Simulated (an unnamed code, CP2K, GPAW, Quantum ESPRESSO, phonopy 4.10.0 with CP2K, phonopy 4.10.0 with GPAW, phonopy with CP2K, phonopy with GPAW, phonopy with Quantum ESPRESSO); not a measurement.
# SiC (Moissanite): zone-centre modes from displaced atoms, part 2 of 2

Wanted: relaxed cell and Γ modes of SiC (Moissanite), from more than one program.

Quantum ESPRESSO 7.5; DFT PBE, scalar-relativistic, plane waves, SSSP efficiency pseudopotentials (first level; the others are named where they enter).

So far, highest optical zone-centre mode (no LO-TO term) (cm⁻¹): step 5 (force constants by phonopy, Quantum ESPRESSO PBE (own cell)) 815.

## 8. Force constants by phonopy, GPAW PBE (own cell)

Level of this step: DFT PBE, scalar-relativistic, plane waves, GPAW PAW setups (phonopy 4.10.0 with GPAW).

Input file phonons.py:

```python
import numpy as np
import phonopy

ph = phonopy.load('phonopy_disp.yaml', produce_fc=False, is_nac=False)
f = np.load('forces.npy')
ph.forces = f - f.mean(axis=1, keepdims=True)
ph.produce_force_constants()
ph.symmetrize_force_constants()
ph.run_qpoints([[0, 0, 0]])
print('THz', np.round(ph.qpoints.frequencies[0], 3))
ph.set_irreps([0, 0, 0], degeneracy_tolerance=0.05)
ph.show_irreps()
```

The run is started by

```sh
> python phonons.py
```

Log:

```text
THz [-0.     0.     0.     7.655  7.655 17.545 22.299 22.299 22.526 23.359
 23.359 24.408]

-------------------------------
  Irreducible representations
-------------------------------
q-point: [0. 0. 0.]
Point group: 6mm
Point group at q-point: 6mm

Original rotation matrices:

     1         2         3         4         5         6
 --------  --------  --------  --------  --------  --------
  1  0  0   1 -1  0   0 -1  0  -1  0  0  -1  1  0   0  1  0
  0  1  0   1  0  0   1 -1  0   0 -1  0  -1  0  0  -1  1  0
  0  0  1   0  0  1   0  0  1   0  0  1   0  0  1   0  0  1

     7         8         9        10        11        12
 --------  --------  --------  --------  --------  --------
  0  1  0   1  0  0   1 -1  0   0 -1  0  -1  0  0  -1  1  0
  1  0  0   1 -1  0   0 -1  0  -1  0  0  -1  1  0   0  1  0
  0  0  1   0  0  1   0  0  1   0  0  1   0  0  1   0  0  1

Transformation matrix:

 1.000  0.000  0.000
 0.000  1.000  0.000
 0.000  0.000  1.000

Rotation matrices after transformation matrix:

     E        C6        C3        C2        C3        C6
 --------  --------  --------  --------  --------  --------
  1  0  0   1 -1  0   0 -1  0  -1  0  0  -1  1  0   0  1  0
  0  1  0   1  0  0   1 -1  0   0 -1  0  -1  0  0  -1  1  0
  0  0  1   0  0  1   0  0  1   0  0  1   0  0  1   0  0  1

    sgd       sgv       sgd       sgv       sgd       sgv
 --------  --------  --------  --------  --------  --------
  0  1  0   1  0  0   1 -1  0   0 -1  0  -1  0  0  -1  1  0
  1  0  0   1 -1  0   0 -1  0  -1  0  0  -1  1  0   0  1  0
  0  0  1   0  0  1   0  0  1   0  0  1   0  0  1   0  0  1

Character table:

  1 (  -0.000): Not found. Try adjusting tolerance value in IRREPS.
    ( 3,   0.0) ( 2,   0.0) ( 0,   0.0) ( 1, 180.0) ( 0,   0.0) ( 2,   0.0)
    ( 1,   0.0) ( 1,   0.0) ( 1,   0.0) ( 1,   0.0) ( 1,   0.0) ( 1,   0.0)

  4 (   7.655): E2
    ( 2,   0.0) ( 1, 180.0) ( 1, 180.0) ( 2,   0.0) ( 1, 180.0) ( 1, 180.0)
    ( 0,   0.0) ( 0,   0.0) ( 0,   0.0) ( 0,   0.0) ( 0,   0.0) ( 0,   0.0)

  6 (  17.545): B1
    ( 1,   0.0) ( 1, 180.0) ( 1,   0.0) ( 1, 180.0) ( 1,   0.0) ( 1, 180.0)
    ( 1, 180.0) ( 1,   0.0) ( 1, 180.0) ( 1,   0.0) ( 1, 180.0) ( 1,   0.0)

  7 (  22.299): E2
    ( 2,   0.0) ( 1, 180.0) ( 1, 180.0) ( 2,   0.0) ( 1, 180.0) ( 1, 180.0)
    ( 0,   0.0) ( 0,   0.0) ( 0,   0.0) ( 0,   0.0) ( 0,   0.0) ( 0,   0.0)

  9 (  22.526): A1
    ( 1,   0.0) ( 1,   0.0) ( 1,   0.0) ( 1,   0.0) ( 1,   0.0) ( 1,   0.0)
    ( 1,   0.0) ( 1,   0.0) ( 1,   0.0) ( 1,   0.0) ( 1,   0.0) ( 1,   0.0)

 10 (  23.359): E1
    ( 2,   0.0) ( 1,   0.0) ( 1, 180.0) ( 2, 180.0) ( 1, 180.0) ( 1,   0.0)
    ( 0,   0.0) ( 0,   0.0) ( 0,   0.0) ( 0,   0.0) ( 0,   0.0) ( 0,   0.0)

 12 (  24.408): B1
    ( 1,   0.0) ( 1, 180.0) ( 1,   0.0) ( 1, 180.0) ( 1,   0.0) ( 1, 180.0)
    ( 1, 180.0) ( 1,   0.0) ( 1, 180.0) ( 1,   0.0) ( 1, 180.0) ( 1,   0.0)
```

Numbers from this step:

* highest optical zone-centre mode (no LO-TO term): 814.2 cm⁻¹
* lowest optical zone-centre mode: 255.3 cm⁻¹

No LO-TO term; unit eigenvectors of the mass-weighted matrix. Modes at Γ, with each element's share of the kinetic energy:

| mode | frequency (cm⁻¹) | Si % | C % |
| --- | --- | --- | --- |
| 1 | 0.0 | 70 | 30 |
| 2 | 0.0 | 70 | 30 |
| 3 | 0.0 | 70 | 30 |
| 4 | 255.3 | 74 | 26 |
| 5 | 255.3 | 74 | 26 |
| 6 | 585.2 | 100 | 0 |
| 7 | 743.8 | 26 | 74 |
| 8 | 743.8 | 26 | 74 |
| 9 | 751.4 | 30 | 70 |
| 10 | 779.2 | 30 | 70 |
| 11 | 779.2 | 30 | 70 |
| 12 | 814.2 | 0 | 100 |

The highest optical mode goes from 814.7 cm⁻¹ in the first level to 814.2 cm⁻¹, in a cell 0.4 % larger.

## 9. The two compared: Quantum ESPRESSO PBE SSSP efficiency 60 (own cell) and GPAW PBE 500 (own cell)

Modes are matched by rank at each shared wavevector, so modes of unlike symmetry can be paired where their order differs.

Worked out from the results:

```yaml
root_mean_square_difference: 0.83 cm⁻¹
largest_difference: 1.43 cm⁻¹
```

Mode numbers are those of the first run; the acoustic modes at Γ are left out. Frequencies side by side, by row:

| q (reciprocal lattice) | mode | Quantum ESPRESSO PBE SSSP efficiency 60 (own cell) (cm⁻¹) | GPAW PBE 500 (own cell) (cm⁻¹) |
| --- | --- | --- | --- |
| 0 0 0 | 4 | 256.8 | 255.3 |
| 0 0 0 | 5 | 256.8 | 255.3 |
| 0 0 0 | 6 | 584.6 | 585.2 |
| 0 0 0 | 7 | 743.4 | 743.8 |
| 0 0 0 | 8 | 743.4 | 743.8 |
| 0 0 0 | 9 | 750.4 | 751.4 |
| 0 0 0 | 10 | 778.9 | 779.2 |
| 0 0 0 | 11 | 778.9 | 779.2 |
| 0 0 0 | 12 | 814.7 | 814.2 |

The largest difference on the solved modes is 1.43 cm⁻¹, 0.18 % of the first level's highest frequency.

## 10. Relaxing the atoms, CP2K PBE DZVP-MOLOPT-SR-GTH

The cell is kept, and the atoms are brought to rest at this level, so that the force constants belong to its own geometry. Gaussian orbitals (DZVP-MOLOPT-SR-GTH) carry the states and a plane-wave grid the density; both limit the forces.

This step: DFT PBE, Gaussian and plane waves, DZVP-MOLOPT-SR-GTH basis, GTH pseudopotentials (CP2K 2026.2).

Input file relax.py:

```python
import os
import numpy as np
from ase.io import read, write
from ase.units import Rydberg
from ase.calculators.cp2k import CP2K
from ase.constraints import FixSymmetry
from ase.optimize import BFGS

INP = '''&FORCE_EVAL
 &DFT
  &XC
   &XC_FUNCTIONAL PBE
   &END
  &END
  &MGRID
   REL_CUTOFF 60
  &END
  &QS
   EPS_DEFAULT 1E-12
  &END
  &KPOINTS
   SCHEME MONKHORST-PACK 9 9 6
   GAMMA_CENTERED T
  &END
  &SCF
   EPS_SCF 2E-8
   SCF_GUESS ATOMIC
   ADDED_MOS 8
   &DIAGONALIZATION
   &END
   &MIXING
    METHOD BROYDEN_MIXING
    ALPHA 0.2
    NBUFFER 10
   &END
   &SMEAR
    METHOD FERMI_DIRAC
    ELECTRONIC_TEMPERATURE 300
   &END
  &END
 &END
&END'''

def calculator(label):
    return CP2K(command='mpirun -n 2 cp2k.psmp -s', label=label, xc=None, basis_set='DZVP-MOLOPT-SR-GTH', basis_set_file='BASIS_MOLOPT',
                potential_file='GTH_POTENTIALS', pseudo_potential='GTH-PBE', cutoff=800 * Rydberg, max_scf=200,
                stress_tensor=False, print_level='MEDIUM', inp=INP)

atoms = read('POSCAR')
atoms.set_constraint(FixSymmetry(atoms, symprec=1e-3))
atoms.calc = calculator('relax')
opt = BFGS(atoms, trajectory='relax.traj')
if not opt.run(fmax=0.002, steps=80):
    raise RuntimeError('relaxation not converged')
print('cell', atoms.cell.cellpar().round(4), 'volume per atom', round(atoms.get_volume() / len(atoms), 4))
```

Input file POSCAR:

```
Si C 
 1.0000000000000000
     3.0931736985462868    0.0000000000000000    0.0000000000000000
    -1.5465868742731435    2.6787669868251966    0.0000000000000000
     0.0000000000000000    0.0000000000000000    5.0763765999999997
 Si  C  
   2   2
Direct
  0.3333333333333333  0.6666666666666666  0.0045964000000000
  0.6666666666666666  0.3333333333333333  0.5045963999999999
  0.3333333333333333  0.6666666666666666  0.3804036000000001
  0.6666666666666666  0.3333333333333333  0.8804036000000001
```

The run is started by

```sh
> python relax.py
```

Log:

```text
[clock times left out]
Step          Energy          fmax
BFGS:    0     -524.978488        0.010393
BFGS:    1     -524.978493        0.005384
BFGS:    2     -524.978494        0.000421
cell [  3.0932   3.0932   5.0764  90.      90.     120.    ] volume per atom 10.5156
```

No atom moved by 0.005 Å in the relaxation.

Worked out from the results:

```yaml
volume_per_atom: 10.52 Å³
```

The free energy falls by 0.0 meV an atom, and the optimiser's largest gradient ends at 4.2e-4 eV/Å.

## 11. Displaced cells, CP2K PBE DZVP-MOLOPT-SR-GTH

Input file forces.py:

```python
import os
import numpy as np
from ase.io import read, write
from ase.units import Rydberg
from ase.calculators.cp2k import CP2K
from glob import glob

INP = '''&FORCE_EVAL
 &DFT
  &XC
   &XC_FUNCTIONAL PBE
   &END
  &END
  &MGRID
   REL_CUTOFF 60
  &END
  &QS
   EPS_DEFAULT 1E-12
  &END
  &KPOINTS
   SCHEME MONKHORST-PACK 9 9 6
   GAMMA_CENTERED T
  &END
  &SCF
   EPS_SCF 2E-8
   SCF_GUESS ATOMIC
   ADDED_MOS 8
   &DIAGONALIZATION
   &END
   &MIXING
    METHOD BROYDEN_MIXING
    ALPHA 0.2
    NBUFFER 10
   &END
   &SMEAR
    METHOD FERMI_DIRAC
    ELECTRONIC_TEMPERATURE 300
   &END
  &END
 &END
&END'''

def calculator(label):
    return CP2K(command='mpirun -n 2 cp2k.psmp -s', label=label, xc=None, basis_set='DZVP-MOLOPT-SR-GTH', basis_set_file='BASIS_MOLOPT',
                potential_file='GTH_POTENTIALS', pseudo_potential='GTH-PBE', cutoff=800 * Rydberg, max_scf=200,
                stress_tensor=False, print_level='MEDIUM', inp=INP)

forces = []
for name in sorted(glob('POSCAR-*')):
    atoms = read(name, format='vasp')
    atoms.calc = calculator(name.replace('POSCAR', 'disp'))
    forces.append(atoms.get_forces())
    print(name, 'energy', round(atoms.get_potential_energy(), 6), 'eV  largest force', round(float(abs(forces[-1]).max()), 5), 'eV/A', flush=True)
    atoms.calc.close()
np.save('forces.npy', np.array(forces))
```

Input file POSCAR:

```
Si C 
 1.0000000000000000
     3.0931736985462868    0.0000000000000000    0.0000000000000000
    -1.5465868242731431    2.6787670156927104    0.0000000000000000
     0.0000000000000000    0.0000000000000000    5.0763765999999997
 Si  C  
   2   2
Direct
  0.3333333333333333  0.6666666666666666  0.0046492000000000
  0.6666666666666666  0.3333333333333333  0.5046492000000001
  0.3333333333333333  0.6666666666666666  0.3803440000000000
  0.6666666666666666  0.3333333333333333  0.8803440000000000
```

Input file displace.py:

```python
import phonopy
from phonopy.interface.calculator import read_crystal_structure, write_supercells_with_displacements

cell, info = read_crystal_structure('POSCAR', interface_mode='vasp')
ph = phonopy.Phonopy(cell, supercell_matrix=[1, 1, 1], primitive_matrix='P')
ph.generate_displacements(distance=0.01)
write_supercells_with_displacements('vasp', ph.supercell, ph.supercells_with_displacements)
ph.save('phonopy_disp.yaml')
print(len(ph.supercells_with_displacements), 'displaced supercells of', len(ph.supercell), 'atoms')
```

The run is started by

```sh
> python displace.py
> python forces.py
```

Log:

```text
POSCAR-001 energy -524.977247 eV  largest force 0.23167 eV/A
POSCAR-002 energy -524.977263 eV  largest force 0.22586 eV/A
POSCAR-003 energy -524.977382 eV  largest force 0.19885 eV/A
POSCAR-004 energy -524.97738 eV  largest force 0.20298 eV/A
```

Numbers from this step:

| Quantity | Value |
| --- | --- |
| net force left over, by displaced cell | 0.0016, 0.0016, 0.00126, 0.00124 eV/Å |

The largest force components lie between 0.20 and 0.23 eV/Å.

## 12. Force constants by phonopy, CP2K PBE DZVP-MOLOPT-SR-GTH

phonons.py is that of step 8.

The run is started by

```sh
> python phonons.py
```

Log:

```text
THz [-0.    -0.     0.     7.859  7.859 17.677 22.273 22.273 22.597 23.387
 23.387 24.507]

-------------------------------
  Irreducible representations
-------------------------------
q-point: [0. 0. 0.]
Point group: 6mm
Point group at q-point: 6mm

Original rotation matrices:

     1         2         3         4         5         6
 --------  --------  --------  --------  --------  --------
  1  0  0   1 -1  0   0 -1  0  -1  0  0  -1  1  0   0  1  0
  0  1  0   1  0  0   1 -1  0   0 -1  0  -1  0  0  -1  1  0
  0  0  1   0  0  1   0  0  1   0  0  1   0  0  1   0  0  1

     7         8         9        10        11        12
 --------  --------  --------  --------  --------  --------
[...]
Transformation matrix:

 1.000  0.000  0.000
 0.000  1.000  0.000
 0.000  0.000  1.000

Rotation matrices after transformation matrix:

     E        C6        C3        C2        C3        C6
 --------  --------  --------  --------  --------  --------
[...]
sgd       sgv       sgd       sgv       sgd       sgv
 --------  --------  --------  --------  --------  --------
[...]
1  0  0   1 -1  0   0 -1  0  -1  0  0  -1  1  0   0  1  0
  0  0  1   0  0  1   0  0  1   0  0  1   0  0  1   0  0  1

Character table:

  1 (  -0.000): Not found. Try adjusting tolerance value in IRREPS.
    ( 3,   0.0) ( 2,   0.0) ( 0,   0.0) ( 1, 180.0) ( 0,   0.0) ( 2,   0.0)
    ( 1,   0.0) ( 1,   0.0) ( 1,   0.0) ( 1,   0.0) ( 1,   0.0) ( 1,   0.0)

  4 (   7.859): E2
    ( 2,   0.0) ( 1, 180.0) ( 1, 180.0) ( 2,   0.0) ( 1, 180.0) ( 1, 180.0)
[...]
6 (  17.677): B1
[...]
7 (  22.273): E2
[...]
9 (  22.597): A1
[...]
10 (  23.387): E1
[...]
12 (  24.507): B1
    ( 1,   0.0) ( 1, 180.0) ( 1,   0.0) ( 1, 180.0) ( 1,   0.0) ( 1, 180.0)
    ( 1, 180.0) ( 1,   0.0) ( 1, 180.0) ( 1,   0.0) ( 1, 180.0) ( 1,   0.0)
```

Worked out from the results:

| Quantity | Value |
| --- | --- |
| highest optical zone-centre mode (no LO-TO term) | 817.5 cm⁻¹ |
| lowest optical zone-centre mode | 262.2 cm⁻¹ |

No LO-TO term; unit eigenvectors of the mass-weighted matrix. The modes at Γ (shares of kinetic energy by element, %):

| mode | frequency (cm⁻¹) | Si % | C % |
| --- | --- | --- | --- |
| 1 | 0.0 | 70 | 30 |
| 2 | 0.0 | 70 | 30 |
| 3 | 0.0 | 70 | 30 |
| 4 | 262.2 | 74 | 26 |
| 5 | 262.2 | 74 | 26 |
| 6 | 589.6 | 100 | 0 |
| 7 | 743.0 | 26 | 74 |
| 8 | 743.0 | 26 | 74 |
| 9 | 753.8 | 30 | 70 |
| 10 | 780.1 | 30 | 70 |
| 11 | 780.1 | 30 | 70 |
| 12 | 817.5 | 0 | 100 |

The highest optical mode goes from 814.7 cm⁻¹ in the first level to 817.5 cm⁻¹ in the same cell.

## 13. The two compared: Quantum ESPRESSO PBE SSSP efficiency 60 (own cell) and CP2K PBE DZVP-MOLOPT-SR-GTH 800

Modes are paired by rank here, not by symmetry.

Numbers from this step:

```
root-mean-square difference : 3.43 cm⁻¹
largest difference          : 5.4 cm⁻¹
```

Mode numbers are those of the first run; the acoustic modes at Γ are left out. Frequencies side by side, by row:

| q (reciprocal lattice) | mode | Quantum ESPRESSO PBE SSSP efficiency 60 (own cell) (cm⁻¹) | CP2K PBE DZVP-MOLOPT-SR-GTH 800 (cm⁻¹) |
| --- | --- | --- | --- |
| 0 0 0 | 4 | 256.8 | 262.2 |
| 0 0 0 | 5 | 256.8 | 262.2 |
| 0 0 0 | 6 | 584.6 | 589.6 |
| 0 0 0 | 7 | 743.4 | 743 |
| 0 0 0 | 8 | 743.4 | 743 |
| 0 0 0 | 9 | 750.4 | 753.8 |
| 0 0 0 | 10 | 778.9 | 780.1 |
| 0 0 0 | 11 | 778.9 | 780.1 |
| 0 0 0 | 12 | 814.7 | 817.5 |

The largest difference on the solved modes is 5.4 cm⁻¹, 0.66 % of the first level's highest frequency, between 257 and 262 cm⁻¹ as paired by rank.

## 14. The ladder

Results are set side by side.

Optical modes at the zone centre, no LO-TO term. Levels:

| level | volume (Å³/atom) | highest (cm⁻¹) | median (cm⁻¹) | lowest optical (cm⁻¹) | imaginary modes |
| --- | --- | --- | --- | --- | --- |
| Quantum ESPRESSO PBE SSSP efficiency 60 (own cell) | 10.52 | 814.7 | 743.4 | 256.8 | 0 |
| GPAW PBE 500 (own cell) | 10.56 | 814.2 | 743.8 | 255.3 | 0 |
| CP2K PBE DZVP-MOLOPT-SR-GTH 800 | 10.52 | 817.5 | 743 | 262.2 | 0 |

The highest mode spans 814.2 to 817.5 cm⁻¹ over the rows.

## 15. Summary of results

| Item | Value |
| --- | --- |
| space group after relaxation | P6_3mc |
| highest and lowest optical mode, Quantum ESPRESSO PBE SSSP efficiency 60 (own cell) | 815 and 257 cm⁻¹ |
| highest and lowest optical mode, GPAW PBE 500 (own cell) | 814 and 255 cm⁻¹ |
| highest and lowest optical mode, CP2K PBE DZVP-MOLOPT-SR-GTH 800 | 818 and 262 cm⁻¹ |
| highest optical zone-centre mode (no LO-TO term) (first level) | 814.7 cm⁻¹ |

With Quantum ESPRESSO PBE the optical modes of SiC (Moissanite) at the zone centre run from 257 to 815 cm⁻¹, so it is stable at Γ. Without the LO-TO term the highest polar mode is the transverse one. In the first level's cell, CP2K PBE DZVP-MOLOPT-SR-GTH 800 misses Quantum ESPRESSO PBE SSSP efficiency 60 by 0.42 % of its highest frequency (root mean square). Each in its own relaxed cell, GPAW PBE 500 misses Quantum ESPRESSO PBE SSSP efficiency 60 by 0.10 % of its highest frequency (root mean square). GPAW PBE 500 (own cell) and CP2K PBE DZVP-MOLOPT-SR-GTH 800 stand 0.47 % apart by the same measure. Where modes are paired by rank, a crossing of modes can hide larger changes than these shares show. No row of the table has an imaginary mode at the zone centre; other wavevectors were not solved. No LO-TO term was added to the displaced-cell results, so polar modes near Γ lack their splitting. These are harmonic frequencies at zero temperature: anharmonic shifts and linewidths and thermal expansion are left out.

[Host names and launcher messages were left out of these logs when they were recorded.]

[Logs are printed without paths, hosts, clocks, repeated set-up lines and the standing remarks that a program may print on its own settings, such as how far it seeks lower states.]

[Hosts, paths, dates, database ids (printed as entryN), source tags and the programs' standing remarks are cut or masked in the printed files.]
